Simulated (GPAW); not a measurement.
# Core-hole calculation of the Se K edge in SnSe (Fm-3m)

How does the Se K edge of SnSe (Fm-3m) move when the bonds are compressed or stretched?

Program: GPAW 26.7.0. Level of theory: X-ray absorption from dipole matrix elements to empty bands, plane-wave PAW LDA. Results are calculated unless marked as measured.

Most raw output is cut from this account.

## (1) Set-up

The structure is cubic, space group Fm-3m (No. 225). The conventional cell has a = 6.020 Å, b = 6.020 Å, c = 6.020 Å, α = 90.00°, β = 90.00°, γ = 90.00°. Nearest to Sn lie 6 Se at 3.01 Å. Nearest to Se lie 6 Sn at 3.01 Å. Farther neighbours and most contacts between anions are not listed.

## (2) The field without a hole

The ground state comes first: it tells whether the system has a gap, which decides how the excited electron is treated.

scf.py reads:

```python
import numpy as np
from ase import Atoms
from ase.parallel import parprint, paropen
from gpaw import GPAW, PW, FermiDirac, Mixer, MixerDif, setup_paths
from gpaw.test import gen
setup_paths.insert(0, '.')
gen('Se', name='nch1s', xcname='LDA', corehole=(1, 0, 0), write_xml=True)
from gpaw.mpi import world
world.barrier()

atoms = Atoms('SnSe',
    cell=[[0, 3.01, 3.01],
     [3.01, 0, 3.01],
     [3.01, 3.01, 0]],
    scaled_positions=[[0, 0, 0],
     [0.5, 0.5, 0.5]],
    pbc=True)
atoms.calc = calc = GPAW(legacy_gpaw=True, mode=PW(430, force_complex_dtype=True), xc='LDA', setups={1: 'nch1s'},
    kpts={'size': (7, 7, 7), 'gamma': True}, occupations=FermiDirac(0.05),
    charge=0, mixer=Mixer(0.1, 5, 50), maxiter=150,
    convergence={'density': 0.0001, 'eigenstates': 1e-6}, txt='scf.txt')
energy = atoms.get_potential_energy() + calc.get_reference_energy()
ef = calc.get_fermi_level()
out = dict(energy=energy, fermi=ef, forces=atoms.get_forces().tolist())
parprint(f'all-electron energy {energy:.4f} eV, Fermi level {ef:.4f} eV')
ev = np.array([[calc.get_eigenvalues(k, s) for k in range(len(calc.get_ibz_k_points()))] for s in range(calc.get_number_of_spins())])
out['homo'], out['lumo'], out['counts'] = ev[ev < ef].max(), ev[ev > ef].min(), sorted(set((ev < ef).sum((0, 2)).tolist()))
out['filled'] = (ev[:, 0] < ef).sum(1).tolist()
import json
with paropen('out.json', 'w') as f:
    json.dump(out, f)
```

Run with:

```
> OMP_NUM_THREADS=1 mpirun -n 4 gpaw python scf.py
```

The job ended after 4.7 s (4 MPI ranks of Arm Neoverse V1, shared host; peak memory 0.16 GiB).

The mesh shows a gap of 0.73 eV, so the hole is first treated in a charged cell, without the excited electron.

## (3) Reference energy of the supercell

The photon energy needs a difference of total energies, so the cell and mesh of the coming hole run are first run without a hole.

Edit scf.py of step 2 so:

```diff
@@ -10,11 +10,17 @@
 
-atoms = Atoms('SnSe',
-    cell=[[0, 3.01, 3.01],
-     [3.01, 0, 3.01],
-     [3.01, 3.01, 0]],
+atoms = Atoms('Sn4Se4',
+    cell=[[0, -6.02, 0],
+     [-6.02, 0, 0],
+     [0, 0, -6.02]],
     scaled_positions=[[0, 0, 0],
-     [0.5, 0.5, 0.5]],
+     [0.5, 0, 0.5],
+     [0, 0.5, 0.5],
+     [0.5, 0.5, 0],
+     [0.5, 0.5, 0.5],
+     [0, 0.5, 0],
+     [0.5, 0, 0],
+     [0, 0, 0.5]],
     pbc=True)
-atoms.calc = calc = GPAW(legacy_gpaw=True, mode=PW(430, force_complex_dtype=True), xc='LDA', setups={1: 'nch1s'},
-    kpts={'size': (7, 7, 7), 'gamma': True}, occupations=FermiDirac(0.05),
+atoms.calc = calc = GPAW(legacy_gpaw=True, mode=PW(430, force_complex_dtype=True), xc='LDA', setups={4: 'nch1s'},
+    kpts={'size': (3, 3, 3), 'gamma': True}, occupations=FermiDirac(0.02),
     charge=0, mixer=Mixer(0.1, 5, 50), maxiter=150,
```

The job ended after 7.6 s (4 MPI ranks; peak memory 0.23 GiB).

Reference energy: -935570.083 eV with the cores included.

## (4) Spectrum with FCH, Se atom 2

The holes are 6.0 Å apart. In GPAW the data set carries the hole's charge, so charge=0 means a charged cell and charge=-1 a neutral one. The excited electron is left out and a uniform background balances the charge. After the field has converged, empty bands are computed with the density fixed and the dipole matrix elements are summed.

The absorber has 6 Sn at 3.01 Å (octahedral, site symmetry m-3m).

xas.py reads:

```python
import numpy as np
from ase import Atoms
from ase.parallel import parprint, paropen
from gpaw import GPAW, PW, FermiDirac, Mixer, MixerDif, setup_paths
from gpaw.test import gen
setup_paths.insert(0, '.')
gen('Se', name='fch1s', xcname='LDA', corehole=(1, 0, 1), write_xml=True)
from gpaw.mpi import world
world.barrier()

atoms = Atoms('Sn4Se4',
    cell=[[0, -6.02, 0],
     [-6.02, 0, 0],
     [0, 0, -6.02]],
    scaled_positions=[[0, 0, 0],
     [0.5, 0, 0.5],
     [0, 0.5, 0.5],
     [0.5, 0.5, 0],
     [0.5, 0.5, 0.5],
     [0, 0.5, 0],
     [0.5, 0, 0],
     [0, 0, 0.5]],
    pbc=True)
atoms.calc = calc = GPAW(legacy_gpaw=True, mode=PW(430, force_complex_dtype=True), xc='LDA', setups={4: 'fch1s'},
    kpts={'size': (3, 3, 3), 'gamma': True}, occupations=FermiDirac(0.02),
    charge=0, mixer=Mixer(0.1, 5, 50), maxiter=150,
    convergence={'density': 0.0001, 'eigenstates': 1e-6}, txt='scf.txt')
energy = atoms.get_potential_energy() + calc.get_reference_energy()
ef = calc.get_fermi_level()
out = dict(energy=energy, fermi=ef, forces=atoms.get_forces().tolist())
parprint(f'all-electron energy {energy:.4f} eV, Fermi level {ef:.4f} eV')
ev = np.array([[calc.get_eigenvalues(k, s) for k in range(len(calc.get_ibz_k_points()))] for s in range(calc.get_number_of_spins())])
out['homo'], out['lumo'], out['counts'] = ev[ev < ef].max(), ev[ev > ef].min(), sorted(set((ev < ef).sum((0, 2)).tolist()))
out['filled'] = (ev[:, 0] < ef).sum(1).tolist()

from ase.units import Ha
from gpaw.xas import dipole_matrix_elements
nb = int(calc.get_number_of_electrons() / 2) + 132
top, nb = nb, nb + 8 + nb // 12
nscf = calc.fixed_density(kpts={'size': (4, 4, 4), 'gamma': True}, nbands=nb,
    convergence={'bands': top, 'eigenstates': 5e-3}, maxiter=60, txt='nscf.txt')
cell = atoms.cell.array
ops = [cell.T @ U.T @ np.linalg.inv(cell.T) for U in nscf.wfs.kd.symmetry.op_scc]
filled = [40]  # bands filled in the ground state, by spin
E = np.arange(-6, 34, 0.1)
fwhm = np.interp(E, [4, 25], [2.33, 3.5])
Y, X, zero, highest = 0, 0, 1e9, 1e9
for spin in range(nscf.get_number_of_spins()):
    wfs = nscf.wfs
    mine = wfs.bd.get_slice()  # this rank's bands
    A = dipole_matrix_elements(wfs.setups[4])
    eps = np.zeros((wfs.kd.nibzkpts, nb))
    d = np.zeros((3, A.shape[1], wfs.kd.nibzkpts, nb), complex)
    for kpt in wfs.kpt_u:
        if kpt.s == spin and 4 in kpt.P_ani:
            eps[kpt.k, mine] = kpt.eps_n * Ha
            d[:, :, kpt.k, mine] = (kpt.weight * wfs.nspins / 2) ** 0.5 * np.inner(A, kpt.P_ani[4])
    world.sum(eps)
    world.sum(d)
    T = np.einsum('amkn,bmkn->abkn', d, d.conj()).real
    T = sum(np.einsum('ai,ijkn,bj->abkn', R, T, R) for R in ops) / len(ops)
    empty = np.ones_like(eps, bool) & (np.arange(nb) >= filled[spin])
    zero, highest = min(zero, eps[empty].min()), min(highest, eps[:, top - 1].min())
    lines = [(eps, T, empty)] if spin == 0 else lines + [(eps, T, empty)]
for eps, T, empty in lines:
    f = np.einsum('aakn->akn', T).reshape(3, -1)
    x = eps.ravel() - zero
    w = np.interp(x, E, fwhm) / 2.35482
    g = np.exp(-0.5 * ((E[:, None] - x) / w) ** 2) / (w * (2 * np.pi) ** 0.5)
    Y = Y + (f * empty.ravel()) @ g.T
    X = X + (f * ~empty.ravel()) @ g.T
out.update(E=E.round(2).tolist(), xas=Y.tolist(), xes=X.tolist(), zero=zero, valid=highest - zero, nk=len(eps), nb=nb)
for i in range(0, len(E), 10):
    parprint(f'{E[i]:7.2f}', *(f'{v:10.3e}' for v in Y[:, i]))
import json
with paropen('out.json', 'w') as f:
    json.dump(out, f)
```

Run with:

```
> OMP_NUM_THREADS=1 mpirun -n 4 gpaw python xas.py
```

The job ended after 52 s (4 MPI ranks; peak memory 0.29 GiB; 3.5 min of CPU time).

The Se K spectrum, Se atom 2, full core hole (charged cell) (energy from the lowest empty level; intensity scaled to a mean of 1 over the first 20 eV):

```
E (eV)  intensity
  -2.0       0.01
  -1.5       0.03
  -1.0       0.08
  -0.5       0.20
   0.0       0.40
   0.5       0.72
   1.0       1.17
   1.5       1.69
   2.0       2.18
   2.5       2.48
   3.0       2.47
   3.5       2.14
   4.0       1.62
   4.5       1.09
   5.0       0.67
   5.5       0.40
   6.0       0.26
   6.5       0.22
   7.0       0.23
   7.5       0.26
   8.0       0.30
   8.5       0.37
   9.0       0.47
   9.5       0.59
  10.0       0.72
  10.5       0.83
  11.0       0.91
  11.5       0.96
  12.0       0.97
  12.5       0.97
  13.0       0.95
  13.5       0.92
  14.0       0.89
  14.5       0.88
  15.0       0.88
  15.5       0.91
  16.0       0.96
  16.5       1.01
  17.0       1.07
  17.5       1.12
  18.0       1.17
  18.5       1.19
  19.0       1.21
  19.5       1.22
  20.0       1.22
  20.5       1.22
  21.0       1.19
  21.5       1.14
  22.0       1.07
  22.5       1.00
  23.0       0.95
  23.5       0.93
  24.0       0.92
  24.5       0.93
  25.0       0.94
  25.5       0.94
  26.0       0.95
  26.5       0.95
  27.0       0.96
  27.5       0.96
  28.0       0.95
  28.5       0.92
  29.0       0.89
  29.5       0.85
  30.0       0.82
  30.5       0.81
  31.0       0.81
  31.5       0.81
  32.0       0.80
```

Main maxima below 30 eV (height): 2.8 eV (2.52), 12.2 eV (0.97) and 20.2 eV (1.22). A K edge sees empty p states on the absorber.

The energy difference (zero at 12671 eV) isn't read as a photon energy: for so heavy an absorber the terms left out (the hole's spin, the functional's error) amount to tens of eV or more.

## (5) Reference energy of the supercell

The cell changes for the next run, so it gets a reference energy of its own.

The cell differs from the one that the last finished run ended in (a 6.020 → 5.897 Å, b 6.020 → 5.897 Å, c 6.020 → 5.897 Å).

Edit scf.py of step 3 so:

```diff
@@ -11,5 +11,5 @@
 atoms = Atoms('Sn4Se4',
-    cell=[[0, -6.02, 0],
-     [-6.02, 0, 0],
-     [0, 0, -6.02]],
+    cell=[[0, -5.89710837, 0],
+     [-5.89710837, 0, 0],
+     [0, 0, -5.89710837]],
     scaled_positions=[[0, 0, 0],
```

Run with:

```
> OMP_NUM_THREADS=1 mpirun -n 4 gpaw python scf.py
```

The job ended after 7.8 s (4 MPI ranks; peak memory 0.22 GiB).

Reference energy: -935570.274 eV with the cores included.

## (6) Spectrum with FCH, Se atom 2

Shorter bonds are expected to push antibonding states and scattering resonances up, and longer ones down; the cell is scaled to test that.

Changed against the first core-hole run: volume scale from 1 to 0.94.

Edit xas.py of step 4 so:

```diff
@@ -11,5 +11,5 @@
 atoms = Atoms('Sn4Se4',
-    cell=[[0, -6.02, 0],
-     [-6.02, 0, 0],
-     [0, 0, -6.02]],
+    cell=[[0, -5.89710837, 0],
+     [-5.89710837, 0, 0],
+     [0, 0, -5.89710837]],
     scaled_positions=[[0, 0, 0],
@@ -37,3 +37,3 @@
 from gpaw.xas import dipole_matrix_elements
-nb = int(calc.get_number_of_electrons() / 2) + 132
+nb = int(calc.get_number_of_electrons() / 2) + 125
 top, nb = nb, nb + 8 + nb // 12
```

Run with:

```
> OMP_NUM_THREADS=1 mpirun -n 4 gpaw python xas.py
```

Wall time 47 s (4 MPI ranks); peak memory 0.28 GiB; 3.1 min of CPU time.

```
E (eV)  first run  this run
  -2.0       0.01      0.01
  -1.0       0.08      0.09
   0.0       0.40      0.40
   1.0       1.17      1.16
   2.0       2.18      2.14
   3.0       2.47      2.50
   4.0       1.62      1.81
   5.0       0.67      0.86
   6.0       0.26      0.35
   7.0       0.23      0.24
   8.0       0.30      0.29
   9.0       0.47      0.42
  10.0       0.72      0.64
  11.0       0.91      0.85
  12.0       0.97      0.95
  13.0       0.95      0.96
  14.0       0.89      0.91
  15.0       0.88      0.87
  16.0       0.96      0.90
  17.0       1.07      0.98
  18.0       1.17      1.11
  19.0       1.21      1.19
  20.0       1.22      1.22
  21.0       1.19      1.23
  22.0       1.07      1.17
  23.0       0.95      1.03
  24.0       0.92      0.92
  25.0       0.94      0.90
  26.0       0.95      0.92
  27.0       0.96      0.96
  28.0       0.95      0.99
  29.0       0.89      0.97
  30.0       0.82      0.89
  31.0       0.81      0.82
```

The scaled spectrum changes by 6 % r.m.s. The highest intensity below 24 eV stays at 2.8 eV.

The photon energy of the zero moves by +0.22 eV.

## (7) Supercell without a hole, the energy reference

The cell differs from the one that the last finished run ended in (a 5.897 → 5.959 Å, b 5.897 → 5.959 Å, c 5.897 → 5.959 Å).

Edit scf.py of step 5 so:

```diff
@@ -11,5 +11,5 @@
 atoms = Atoms('Sn4Se4',
-    cell=[[0, -5.89710837, 0],
-     [-5.89710837, 0, 0],
-     [0, 0, -5.89710837]],
+    cell=[[0, -5.95918776, 0],
+     [-5.95918776, 0, 0],
+     [0, 0, -5.95918776]],
     scaled_positions=[[0, 0, 0],
```

Run with:

```
> OMP_NUM_THREADS=1 mpirun -n 4 gpaw python scf.py
```

The job ended after 7.8 s (4 MPI ranks; peak memory 0.22 GiB; 31 s of CPU time).

Reference energy: -935570.208 eV with the cores included.

## (8) Spectrum with FCH, Se atom 2

Changed against the first core-hole run: volume scale from 1 to 0.97.

Edit xas.py of step 6 so:

```diff
@@ -11,5 +11,5 @@
 atoms = Atoms('Sn4Se4',
-    cell=[[0, -5.89710837, 0],
-     [-5.89710837, 0, 0],
-     [0, 0, -5.89710837]],
+    cell=[[0, -5.95918776, 0],
+     [-5.95918776, 0, 0],
+     [0, 0, -5.95918776]],
     scaled_positions=[[0, 0, 0],
@@ -37,3 +37,3 @@
 from gpaw.xas import dipole_matrix_elements
-nb = int(calc.get_number_of_electrons() / 2) + 125
+nb = int(calc.get_number_of_electrons() / 2) + 129
 top, nb = nb, nb + 8 + nb // 12
```

Run with:

```
> OMP_NUM_THREADS=1 mpirun -n 4 gpaw python xas.py
```

It took 52 s on 4 MPI ranks; peak memory 0.29 GiB.

```
E (eV)  first run  this run
  -2.0       0.01      0.01
  -1.0       0.08      0.08
   0.0       0.40      0.40
   1.0       1.17      1.16
   2.0       2.18      2.16
   3.0       2.47      2.49
   4.0       1.62      1.72
   5.0       0.67      0.76
   6.0       0.26      0.30
   7.0       0.23      0.23
   8.0       0.30      0.29
   9.0       0.47      0.44
  10.0       0.72      0.68
  11.0       0.91      0.89
  12.0       0.97      0.96
  13.0       0.95      0.96
  14.0       0.89      0.90
  15.0       0.88      0.87
  16.0       0.96      0.93
  17.0       1.07      1.03
  18.0       1.17      1.14
  19.0       1.21      1.20
  20.0       1.22      1.22
  21.0       1.19      1.22
  22.0       1.07      1.12
  23.0       0.95      0.98
  24.0       0.92      0.91
  25.0       0.94      0.92
  26.0       0.95      0.94
  27.0       0.96      0.97
  28.0       0.95      0.98
  29.0       0.89      0.93
  30.0       0.82      0.85
  31.0       0.81      0.81
```

The scaled spectrum changes by 3 % r.m.s. The highest intensity below 24 eV stays at 2.8 eV.

The photon energy of the zero moves by +0.11 eV.

## (9) Supercell without a hole, the energy reference

The cell differs from the one that the last finished run ended in (a 5.959 → 6.080 Å, b 5.959 → 6.080 Å, c 5.959 → 6.080 Å).

Edit scf.py of step 7 so:

```diff
@@ -11,5 +11,5 @@
 atoms = Atoms('Sn4Se4',
-    cell=[[0, -5.95918776, 0],
-     [-5.95918776, 0, 0],
-     [0, 0, -5.95918776]],
+    cell=[[0, -6.07960784, 0],
+     [-6.07960784, 0, 0],
+     [0, 0, -6.07960784]],
     scaled_positions=[[0, 0, 0],
```

Run with:

```
> OMP_NUM_THREADS=1 mpirun -n 4 gpaw python scf.py
```

It took 7.6 s on 4 MPI ranks; peak memory 0.23 GiB; 30 s of CPU time.

Reference energy: -935569.901 eV with the cores included.

## (10) Spectrum with FCH, Se atom 2

Changed against the first core-hole run: volume scale from 1 to 1.03.

Edit xas.py of step 8 so:

```diff
@@ -11,5 +11,5 @@
 atoms = Atoms('Sn4Se4',
-    cell=[[0, -5.95918776, 0],
-     [-5.95918776, 0, 0],
-     [0, 0, -5.95918776]],
+    cell=[[0, -6.07960784, 0],
+     [-6.07960784, 0, 0],
+     [0, 0, -6.07960784]],
     scaled_positions=[[0, 0, 0],
@@ -37,3 +37,3 @@
 from gpaw.xas import dipole_matrix_elements
-nb = int(calc.get_number_of_electrons() / 2) + 129
+nb = int(calc.get_number_of_electrons() / 2) + 136
 top, nb = nb, nb + 8 + nb // 12
```

Run with:

```
> OMP_NUM_THREADS=1 mpirun -n 4 gpaw python xas.py
```

Elapsed: 56 s, on 4 MPI ranks; peak memory 0.3 GiB.

```
E (eV)  first run  this run
  -2.0       0.01      0.01
  -1.0       0.08      0.08
   0.0       0.40      0.40
   1.0       1.17      1.18
   2.0       2.18      2.20
   3.0       2.47      2.44
   4.0       1.62      1.52
   5.0       0.67      0.58
   6.0       0.26      0.23
   7.0       0.23      0.23
   8.0       0.30      0.32
   9.0       0.47      0.50
  10.0       0.72      0.75
  11.0       0.91      0.93
  12.0       0.97      0.98
  13.0       0.95      0.94
  14.0       0.89      0.89
  15.0       0.88      0.90
  16.0       0.96      0.99
  17.0       1.07      1.10
  18.0       1.17      1.18
  19.0       1.21      1.22
  20.0       1.22      1.22
  21.0       1.19      1.16
  22.0       1.07      1.02
  23.0       0.95      0.94
  24.0       0.92      0.94
  25.0       0.94      0.94
  26.0       0.95      0.94
  27.0       0.96      0.95
  28.0       0.95      0.92
  29.0       0.89      0.85
  30.0       0.82      0.81
  31.0       0.81      0.81
```

Against the first run the r.m.s. difference is 3 %. The highest intensity below 24 eV goes from 2.8 eV (2.52) to 2.6 eV (2.51).

The photon energy of the zero moves by -0.10 eV.

## (11) Reference energy of the supercell

The cell differs from the one that the last finished run ended in (a 6.080 → 6.138 Å, b 6.080 → 6.138 Å, c 6.080 → 6.138 Å).

Edit scf.py of step 9 so:

```diff
@@ -11,5 +11,5 @@
 atoms = Atoms('Sn4Se4',
-    cell=[[0, -6.07960784, 0],
-     [-6.07960784, 0, 0],
-     [0, 0, -6.07960784]],
+    cell=[[0, -6.13806919, 0],
+     [-6.13806919, 0, 0],
+     [0, 0, -6.13806919]],
     scaled_positions=[[0, 0, 0],
```

Run with:

```
> OMP_NUM_THREADS=1 mpirun -n 4 gpaw python scf.py
```

It took 7.4 s on 4 MPI ranks; peak memory 0.23 GiB.

Reference energy: -935569.667 eV with the cores included.

(Part 1 of 2 ends here.)

[Logs are printed without paths, hosts, clocks, repeated set-up lines and the standing remarks that a program may print on its own settings, such as how far it seeks lower states.]

[Hosts, paths, dates, database ids (printed as entryN), source tags and the programs' standing remarks are cut or masked in the printed files.]

[Lists of maxima count a maximum above −3 eV only where it reaches 4 % of the highest in the window and stands out from its surroundings by 2 % of it (1.5 % where it reaches 55 %); shoulders and weaker maxima are passed over, and of the rest the first, up to two pre-edge ones and the few strongest are named.]
